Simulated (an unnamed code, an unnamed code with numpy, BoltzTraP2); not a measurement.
## Strain and the band edges of GaP

Aim: how do the band edges of GaP move and split under small strains? The cell was relaxed beforehand at this level; its volume lies 3.3 % under that of the starting entry.

Method: DFT LDA, scalar-relativistic, plane waves, PAW, in the unnamed code.

This is a report of a sequence of runs, with most program output left out.

## Step 1: Starting point

The structure is hexagonal, space group P6_3mc (No. 186). Conventional cell: a = 3.799 Å, b = 3.799 Å, c = 6.265 Å, α = 90.00°, β = 90.00°, γ = 120.00°. Nearest to Ga lie 4 P at 2.33 to 2.34 Å. P has 4 Ga at 2.33 to 2.34 Å nearest. Farther neighbours are not listed.

## Step 2: Tighter thresholds

The runs that follow take small differences, which need a base closer to rest than an ordinary relaxation gives.

input.yaml reads:

```yaml
crystal:
  lattice:
    - [3.7989951328, -2.855e-07, 0.0]
    - [-1.8994973192, 3.2900264366, 0.0]
    - [0.0, 0.0, 6.2650723816]
  atoms:
    - { symbol: Ga, position: [0.6666666667, 0.3333333333, 0.5001076865] }
    - { symbol: Ga, position: [0.3333333333, 0.6666666667, 0.0001076865] }
    - { symbol: P, position: [0.6666666667, 0.3333333333, 0.8738923135] }
    - { symbol: P, position: [0.3333333333, 0.6666666667, 0.3738923135] }
kpoints:
  mp_grid: { grid: [9, 9, 4] }
hamiltonian:
  xc: lda
scf:
  occupations: { method: fixed }
output:
  forces: true
  stress: true
  eigenvalues: true
relax:
  adjacent_minimum: "off"
  f_tol: 0.001
  max_steps: 60
  cell: { stress_tol: 0.01 }
```

Started as:

```sh
$ dft run input.yaml --threads 2 --pin off --max-ram 5120MiB --backend cpu --events-out ev --progress --plain --runs-dir out
```

Wall time 7.2 s (2 threads of Arm Neoverse V2, shared host); peak memory 0.33 GiB; 14 s of CPU time.

Little changed from the start: no atom moved by 0.005 Å and no cell edge by 0.1 %.

Numbers from this step:

```yaml
free_energy: -8867.5005 eV
pressure: -0.006111 GPa
energy_per_atom: -2216.8751 eV
volume_per_atom: 19.58 Å³
vbm_k: 0, 0, 0
cbm_k: 0, 0, 0
gap_on_the_ground_state_mesh: 1.286 eV
direct_gap_on_the_ground_state_mesh: 1.286 eV
```

## Step 3: Effective masses

The curvature is taken from levels at small steps around each extremum, in 13 directions and at two step lengths.

input.yaml, the sections that differ from step 2:

```yaml
scf:
  occupations: { method: gaussian, width: 0.01 }
  n_extra_bands: 10
output:
  eigenvalues: true
  eigenstates:
    kpoints:
      - [0.0, 0.0, 0.0]
      - [0.004837031, -0.002418515, 0.0]
      - [0.0, 0.004188992, 0.0]
      - [0.0, 0.0, 0.007976938]
      - [0.003420297, 0.001251916, 0.0]
      - [0.003420298, -0.004672213, 0.0]
      - [0.003420297, -0.001710148, 0.005640547]
      - [0.003420297, -0.001710148, -0.005640547]
      [... 204 more points cut here ...]
checkpoint:
  read: start.run
  write: ck
  compress: false
  write_wavefunctions: false
  write_every: 100000
# crystal, kpoints, hamiltonian: as in step 2
# relax: removed
```

Run time: 21 s. Hardware: 2 threads; peak memory 0.45 GiB; 42 s of CPU time.

This step gave:

* gap: 1.286 eV
* least direct gap at the extrema: 1.286 eV

Principal masses from central differences at 0.008 and 0.03 1/Å; none where several bands meet, where no mass tensor could be fitted or where the gap at the point is too small for a parabola; further search points (duplicates, points on the flank of a listed extremum, points without a mass tensor) are left out. Band extrema:

```
      band  point  k1    k2  k3  valleys in the zone  degeneracy  E - E_VBM (eV)  direct gap there (eV)  m1 (m_e)  m2 (m_e)  m3 (m_e)  DOS mass of one valley (m_e)  conductivity mass (m_e)  non-parabolicity (1/eV)
conduction      Γ   0     0   0                    1           1           1.286                  1.286     0.123     0.123      1.16                          0.26                    0.175                        -
conduction      M   0  -0.5   0                    3           1           1.329                  2.605     0.126       1.2      1.41                         0.596                    0.316                        -
   valence      Γ   0     0   0                    1           2               0                  1.286         -         -         -                             -                        -                        -
```

The refined gap is 1.286 eV, within a few meV of the value on the ground-state mesh.

## Step 4: Strained cell: uniform, +0.5 %

Uniform scaling of the cell gives the volume potentials and the stiffness against it.

The cell differs from the one that the last finished run ended in (a 3.799 → 3.818 Å, b 3.799 → 3.818 Å, c 6.265 → 6.296 Å).

input.yaml reads:

```yaml
crystal:
  lattice:
    - [3.8179901085, -2.869e-07, 0.0]
    - [-1.9089948058, 3.3064765688, 0.0]
    - [0.0, 0.0, 6.2963977435]
  atoms:
    - { symbol: Ga, position: [0.6666666667, 0.3333333333, 0.5001076865] }
    - { symbol: Ga, position: [0.3333333333, 0.6666666667, 0.0001076865] }
    - { symbol: P, position: [0.6666666667, 0.3333333333, 0.8738923135] }
    - { symbol: P, position: [0.3333333333, 0.6666666667, 0.3738923135] }
kpoints:
  mp_grid: { grid: [6, 6, 4] }
hamiltonian:
  xc: lda
scf:
  occupations: { method: gaussian, width: 0.01 }
  n_extra_bands: 8
output:
  forces: true
  stress: true
  eigenvalues: true
  eigenstates:
    kpoints:
      - [0.0, 0.0, 0.0]
      - [0.5, 0.5, 0.0]
      - [0.0, 0.5, 0.0]
      - [0.5, 0.0, 0.0]
      - [0.5, 0.5, -0.38138862]
      - [0.0, 0.5, -0.38138862]
      - [0.5, 0.0, -0.38138862]
      - [0.0, 0.0, 0.0]
  write_potential: true
  volumetric_format: npy
relax:
  adjacent_minimum: "off"
  f_tol: 0.002
  max_steps: 30
```

Run time: 4.9 s. Hardware: 2 threads; peak memory 0.32 GiB; 9.5 s of CPU time.

Hardly anything moved in the relaxation; the energy changed by under 0.2 meV an atom.

From the run's Fermi level; bands 1 to 18 are filled. Levels at the listed points:

```
 k1   k2       k3  band 16 (eV)  band 17 (eV)  band 18 (eV)  band 19 (eV)  band 20 (eV)  band 21 (eV)
  0    0        0       -0.8182       -0.6216       -0.6216        0.6216         1.147         2.907
0.5  0.5        0        -3.465        -3.214        -1.874        0.7233         2.151         3.047
  0  0.5        0        -3.465        -3.214        -1.874        0.7233         2.151         3.047
0.5    0        0        -3.465        -3.214        -1.874        0.7233         2.151         3.047
0.5  0.5  -0.3814        -3.065        -2.538         -2.51        0.7041         1.046         2.538
  0  0.5  -0.3814        -3.065        -2.538         -2.51        0.7041         1.046         2.538
0.5    0  -0.3814        -3.065        -2.538         -2.51        0.7041         1.046         2.538
  0    0        0       -0.8182       -0.6216       -0.6216        0.6216         1.147         2.907
```

The pressure is -1.28 GPa.

## Step 5: Strained cell: uniform, -0.5 %

The same strain reversed: the difference of the two runs gives the linear term.

The cell differs from the one that the last finished run ended in (a 3.818 → 3.780 Å, b 3.818 → 3.780 Å, c 6.296 → 6.234 Å).

input.yaml: that of step 4 with these lines changed.

```diff
@@ -2,5 +2,5 @@
   lattice:
-    - [3.8179901085, -2.869e-07, 0.0]
-    - [-1.9089948058, 3.3064765688, 0.0]
-    - [0.0, 0.0, 6.2963977435]
+    - [3.7800001571, -2.84e-07, 0.0]
+    - [-1.8899998326, 3.2735763044, 0.0]
+    - [0.0, 0.0, 6.2337470197]
   atoms:
```

The job ended after 6.2 s (2 threads; peak memory 0.32 GiB; 12 s of CPU time).

Hardly anything moved in the relaxation; the energy changed by under 0.2 meV an atom.

From the run's Fermi level; bands 1 to 18 are filled. Levels at the listed points:

```
 k1   k2       k3  band 16 (eV)  band 17 (eV)  band 18 (eV)  band 19 (eV)  band 20 (eV)  band 21 (eV)
  0    0        0       -0.8615       -0.6512       -0.6512        0.6697         1.364         2.855
0.5  0.5        0        -3.607        -3.365        -1.954        0.6513         2.202         3.005
  0  0.5        0        -3.607        -3.365        -1.954        0.6513         2.202         3.005
0.5    0        0        -3.607        -3.365        -1.954        0.6513         2.202         3.005
0.5  0.5  -0.3814        -3.193        -2.647        -2.618        0.6851         1.006         2.477
  0  0.5  -0.3814        -3.193        -2.647        -2.618        0.6851         1.006         2.477
0.5    0  -0.3814        -3.193        -2.647        -2.618        0.6851         1.006         2.477
  0    0        0       -0.8615       -0.6512       -0.6512        0.6697         1.364         2.855
```

The pressure is 1.42 GPa.

## Step 6: Strained cell: along x, +0.5 %

A stretch along x gives the potentials and stresses for that axis.

The cell differs from the one that the last finished run ended in (a 3.780 → 3.818 Å, b 3.780 → 3.804 Å, c 6.234 → 6.265 Å).

input.yaml: that of step 5 with these lines changed.

```diff
@@ -2,5 +2,5 @@
   lattice:
-    - [3.7800001571, -2.84e-07, 0.0]
-    - [-1.8899998326, 3.2735763044, 0.0]
-    - [0.0, 0.0, 6.2337470197]
+    - [3.8179901085, -2.855e-07, 0.0]
+    - [-1.9089948058, 3.2900264366, 0.0]
+    - [0.0, 0.0, 6.2650723816]
   atoms:
```

Elapsed: 15 s, on 2 threads; peak memory 0.35 GiB; 29 s of CPU time.

No atom moved by 0.005 Å in the relaxation.

From the run's Fermi level; bands 1 to 18 are filled. Levels at the listed points:

```
 k1   k2       k3  band 16 (eV)  band 17 (eV)  band 18 (eV)  band 19 (eV)  band 20 (eV)  band 21 (eV)
  0    0        0       -0.8125       -0.6471       -0.6141        0.6141         1.235         2.865
0.5  0.5        0        -3.499        -3.259         -1.88        0.7134         2.203         3.065
  0  0.5        0        -3.549        -3.244        -1.926        0.6502         2.131         3.034
0.5    0        0        -3.499        -3.259         -1.88        0.7134         2.203         3.065
0.5  0.5  -0.3814        -3.092        -2.558        -2.529         0.722         1.052         2.534
  0  0.5  -0.3814        -3.142        -2.577        -2.552        0.6958        0.9977         2.512
0.5    0  -0.3814        -3.092        -2.558        -2.529         0.722         1.052         2.534
  0    0        0       -0.8125       -0.6471       -0.6141        0.6141         1.235         2.865
```

## Step 7: Strained cell: along x, -0.5 %

The opposite sign, so that central differences cancel the even orders.

The cell differs from the one that the last finished run ended in (a 3.818 → 3.780 Å, b 3.804 → 3.794 Å, γ 120.1 → 119.9°).

input.yaml: that of step 6 with these lines changed.

```diff
@@ -2,4 +2,4 @@
   lattice:
-    - [3.8179901085, -2.855e-07, 0.0]
-    - [-1.9089948058, 3.2900264366, 0.0]
+    - [3.7800001571, -2.855e-07, 0.0]
+    - [-1.8899998326, 3.2900264366, 0.0]
     - [0.0, 0.0, 6.2650723816]
```

The job ended after 15 s (2 threads; peak memory 0.34 GiB).

No atom moved by 0.005 Å in the relaxation.

From the run's Fermi level; bands 1 to 18 are filled. Levels at the listed points:

```
 k1   k2       k3  band 16 (eV)  band 17 (eV)  band 18 (eV)  band 19 (eV)  band 20 (eV)  band 21 (eV)
  0    0        0       -0.8858       -0.6783       -0.6434        0.6574         1.255          2.84
0.5  0.5        0        -3.591        -3.336        -1.967        0.6435         2.132         2.969
  0  0.5        0        -3.539        -3.352        -1.919         0.708         2.205         3.001
0.5    0        0        -3.591        -3.336        -1.967        0.6435         2.132         2.969
0.5  0.5  -0.3814        -3.183        -2.645        -2.618        0.6493        0.9818         2.463
  0  0.5  -0.3814        -3.133        -2.651        -2.568        0.6744         1.038         2.488
0.5    0  -0.3814        -3.183        -2.645        -2.618        0.6493        0.9818         2.463
  0    0        0       -0.8858       -0.6783       -0.6434        0.6574         1.255          2.84
```

## Step 8: Strained cell: along z, +0.5 %

A stretch along z gives the potentials and stresses for that axis.

The cell differs from the one that the last finished run ended in (a 3.780 → 3.799 Å, c 6.265 → 6.296 Å; other edges change by under 0.2 %).

input.yaml: that of step 7 with these lines changed.

```diff
@@ -2,5 +2,5 @@
   lattice:
-    - [3.7800001571, -2.855e-07, 0.0]
-    - [-1.8899998326, 3.2900264366, 0.0]
-    - [0.0, 0.0, 6.2650723816]
+    - [3.7989951328, -2.855e-07, 0.0]
+    - [-1.8994973192, 3.2900264366, 0.0]
+    - [0.0, 0.0, 6.2963977435]
   atoms:
```

It took 7.8 s on 2 threads; peak memory 0.32 GiB.

From the run's Fermi level; bands 1 to 18 are filled. Levels at the listed points:

| k1 | k2 | k3 | band 16 (eV) | band 17 (eV) | band 18 (eV) | band 19 (eV) | band 20 (eV) | band 21 (eV) |
| --- | --- | --- | --- | --- | --- | --- | --- | --- |
| 0 | 0 | 0 | -0.8966 | -0.6581 | -0.6581 | 0.6581 | 1.16 | 2.876 |
| 0.5 | 0.5 | 0 | -3.528 | -3.306 | -1.936 | 0.6901 | 2.122 | 2.967 |
| 0 | 0.5 | 0 | -3.528 | -3.306 | -1.936 | 0.6901 | 2.122 | 2.967 |
| 0.5 | 0 | 0 | -3.528 | -3.306 | -1.936 | 0.6901 | 2.122 | 2.967 |
| 0.5 | 0.5 | -0.3814 | -3.128 | -2.634 | -2.573 | 0.6431 | 1.006 | 2.477 |
| 0 | 0.5 | -0.3814 | -3.128 | -2.634 | -2.573 | 0.6431 | 1.006 | 2.477 |
| 0.5 | 0 | -0.3814 | -3.128 | -2.634 | -2.573 | 0.6431 | 1.006 | 2.477 |
| 0 | 0 | 0 | -0.8966 | -0.6581 | -0.6581 | 0.6581 | 1.16 | 2.876 |

## Step 9: Strained cell: along z, -0.5 %

The cell differs from the one that the last finished run ended in (c 6.296 → 6.234 Å).

input.yaml: that of step 8 with these lines changed.

```diff
@@ -4,3 +4,3 @@
     - [-1.8994973192, 3.2900264366, 0.0]
-    - [0.0, 0.0, 6.2963977435]
+    - [0.0, 0.0, 6.2337470197]
   atoms:
```

Elapsed: 7.8 s, on 2 threads; peak memory 0.32 GiB.

From the run's Fermi level; bands 1 to 18 are filled. Levels at the listed points:

```csv
k1,k2,k3,band 16 (eV),band 17 (eV),band 18 (eV),band 19 (eV),band 20 (eV),band 21 (eV)
0,0,0,-0.7903,-0.6234,-0.6234,0.6234,1.34,2.878
0.5,0.5,0,-3.551,-3.279,-1.9,0.6765,2.222,3.079
0,0.5,0,-3.551,-3.279,-1.9,0.6765,2.222,3.079
0.5,0,0,-3.551,-3.279,-1.9,0.6765,2.222,3.079
0.5,0.5,-0.3814,-3.138,-2.563,-2.557,0.7386,1.037,2.53
0,0.5,-0.3814,-3.138,-2.563,-2.557,0.7386,1.037,2.53
0.5,0,-0.3814,-3.138,-2.563,-2.557,0.7386,1.037,2.53
0,0,0,-0.7903,-0.6234,-0.6234,0.6234,1.34,2.878
```

## Step 10: Deformation potentials

Levels of different cells share no zero. Differences between bands need none; single edges are taken against the potential at the nuclei and a deep semicore band.

This step: DFT LDA, scalar-relativistic, plane waves, PAW (unnamed code with numpy post-processing).

This step gave:

```yaml
modulus_for_uniform_scaling_voigt: 90.2 GPa
conduction_volume_potential: -5.149 eV, from the deepest semicore band
valence_volume_potential: -2.558 eV, from the deepest semicore band
longitudinal_constants: 171.4, 171.4, 200.2 GPa, along x, y and z of the run's Cartesian frame, ions relaxed
effective_acoustic_potentials: 9.14, 3.56 eV, electrons and holes, as the scattering model takes them: the volume part, with a shear part where a uniaxial potential or b and d were obtained; below cubic symmetry the r.m.s. over the strain directions that were run, each counted once
bulk_modulus: 90.1 GPa
volume_deformation_potential_of_the_gap: -2.591 eV, dE_gap/dlnV
pressure_coefficient_of_the_gap: 30.6 meV/GPa
```

Central differences at +-0.005; hydro per unit volume strain; mean over a degenerate set; potential at the nuclei: smooth potential under a Gaussian of 0.2 Å, mean over atoms; neither reference gives absolute potentials. Deformation, by row:

```
strain        band          point  kx (Å⁻¹)  ky (Å⁻¹)  kz (Å⁻¹)  dE/d(strain), from the electrostatic potential at the nuclei (eV)  the same from the deepest semicore band (eV)  lowest branch less the mean (eV)  highest branch less the mean (eV)
 hydro  conduction              Γ         0         0         0                                                             -4.284                                        -5.149                                 -                                  -
 hydro  conduction              M    -0.827     0.477         0                                                             -0.278                                        -1.143                                 -                                  -
 hydro  conduction  (0,-0.5,0.38)    -0.827     0.477    -0.382                                                             -2.046                                        -2.911                                 -                                  -
 hydro     valence              Γ         0         0         0                                                             -1.693                                        -2.558                                 0                                  0
    xx  conduction              Γ         0         0         0                                                             -10.24                                        -11.07                                 -                                  -
    xx  conduction              M    -0.827     0.477         0                                                               1.08                                         0.251                                 -                                  -
    xx  conduction              M         0    -0.955         0                                                              -11.7                                        -12.53                                 -                                  -
    xx  conduction  (0,-0.5,0.38)    -0.827     0.477    -0.382                                                              1.352                                         0.522                                 -                                  -
    xx  conduction  (0,-0.5,0.38)         0    -0.955    -0.382                                                             -3.774                                        -4.604                                 -                                  -
    xx     valence              Γ         0         0         0                                                             -2.887                                        -3.716                            -3.391                              3.391
    zz  conduction              Γ         0         0         0                                                              7.638                                         6.683                                 -                                  -
    zz  conduction              M    -0.827     0.477         0                                                              5.523                                         4.567                                 -                                  -
    zz  conduction  (0,-0.5,0.38)    -0.827     0.477    -0.382                                                             -5.388                                        -6.343                                 -                                  -
    zz     valence              Γ         0         0         0                                                              0.695                                         -0.26                                 0                                  0
```

One per cent more volume, by uniform scaling, moves the gap of 1.29 eV by -26 meV.

## Step 11: Results

```yaml
modulus_for_uniform_scaling_voigt: 90.2 GPa
conduction_volume_potential: -5.149 eV, from the deepest semicore band
valence_volume_potential: -2.558 eV, from the deepest semicore band
longitudinal_constants: 171.4, 171.4, 200.2 GPa, along x, y and z of the run's Cartesian frame, ions relaxed
effective_acoustic_potentials: 9.14, 3.56 eV, electrons and holes, as the scattering model takes them: the volume part, with a shear part where a uniaxial potential or b and d were obtained; below cubic symmetry the r.m.s. over the strain directions that were run, each counted once
bulk_modulus: 90.1 GPa
volume_deformation_potential_of_the_gap: -2.591 eV, dE_gap/dlnV
pressure_coefficient_of_the_gap: 30.6 meV/GPa
```

In words: The gap changes by -2.59 eV per unit of uniform volume strain, and by 31 meV per GPa of hydrostatic pressure. Uniform shrinking of the cell opens the gap. Differences between bands need no reference. Shifts of a single edge depend on the reference, and neither one used here is absolute. The order of the valleys is fragile: by their volume potentials in LDA the M valley drops below the Γ valley at a volume change of about -1.1 %. Spin–orbit coupling is left out, which can shift and split bands of the heavier elements. Below cubic symmetry pressure strains the axes unequally, so the pressure coefficient is built from the potentials along the axes and differs from −a/B.

[Launcher and loader lines and one remark on files are left out of these logs.]

[Logs are printed without paths, hosts, clocks, repeated set-up lines and the standing remarks that a program may print on its own settings, such as how far it seeks lower states.]

[Hosts, paths, dates, database ids (printed as entryN), source tags and the programs' standing remarks are cut or masked in the printed files.]
